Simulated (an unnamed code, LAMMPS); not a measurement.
**What do other settings change for glassy nearly rigid 56SnO2-44SiO2 (mol %) at 1800 K (855 atoms)?**

Density of this cell: 4.29 g/cm³. The cell holds 855 atoms: 160 Sn, 125 Si and 570 O. Its edges and angles: a = 23.050 Å, b = 23.050 Å, c = 23.050 Å, α = 90.0°, β = 90.0°, γ = 90.0°. 855 atoms (160 Sn, 125 Si, 570 O) placed at random at 4.29 g/cm³, melted at 4000 K for 10 ps at fixed volume with the Morse and Coulomb pair potential with partial charges (Pedone, Malavasi, Menziani, Cormack and Segre, J. Phys. Chem. B 110, 11780 (2006)). Snapshot at the end of a hold of 10 ps at 1800 K and fixed volume.

Geometry: as in the input.

Reference run: Kohn-Sham DFT, PBE, PAW (set soft_1), plane waves (unnamed code), cutoff 420 eV, Γ point, fermi-dirac smearing of 0.155 eV.

| Item | Value |
| --- | --- |
| r.m.s. force component | 2.344 eV/Å |
| pressure | 4.391 GPa |
| SCF cycles | 22 |
| time | 48 s on 1 × NVIDIA GB200 with 32 threads of Arm Neoverse V2, shared host |

Q: Estimate how much each variant changes the results, and its time and memory.
- functional r2SCAN (500 eV)
- functional LDA
- functional HSE06, support functions
- functional PBEsol

Differences are against the plane-wave reference (Kohn-Sham DFT, PBE, PAW (set soft_1), plane waves), whose r.m.s. force component is 2.34 eV/Å. Times are for 1 × NVIDIA GB200 with 32 threads of Arm Neoverse V2, shared host. The reference's time includes grids, which some other runs skip.

| run | Δ force, r.m.s. (meV/Å) | share of r.m.s. force (%) | Δ pressure (GPa) | cycles | time | host memory (GiB) | planned on the GPU (GiB) |
| --- | --- | --- | --- | --- | --- | --- | --- |
| reference | - | - | - | 22 | 48 s | 10.0 | 90 |
| functional r2SCAN (500 eV) | 154 | 6.59 | -5.83 | 22 | 69 s | 12 | 117 |
| functional LDA | 186 | 7.93 | -7.93 | 22 | 46 s | 10 | 90 |
| functional HSE06, support functions | 257 | 11.0 | -6.78 | 21 | 2 min | 12 | 62 |
| functional PBEsol | 83.3 | 3.56 | -3.80 | 23 | 46 s | 10 | 90 |

The change to functional r2SCAN (500 eV) moves the forces by 154 meV/Å r.m.s. (6.6 %). Left aside here: functional LDA (186 meV/Å), functional HSE06, support functions (257 meV/Å) and functional PBEsol (83 meV/Å). 

[Hosts, paths, dates, database ids (printed as entryN), source tags and the programs' standing remarks are cut or masked in the printed files.]
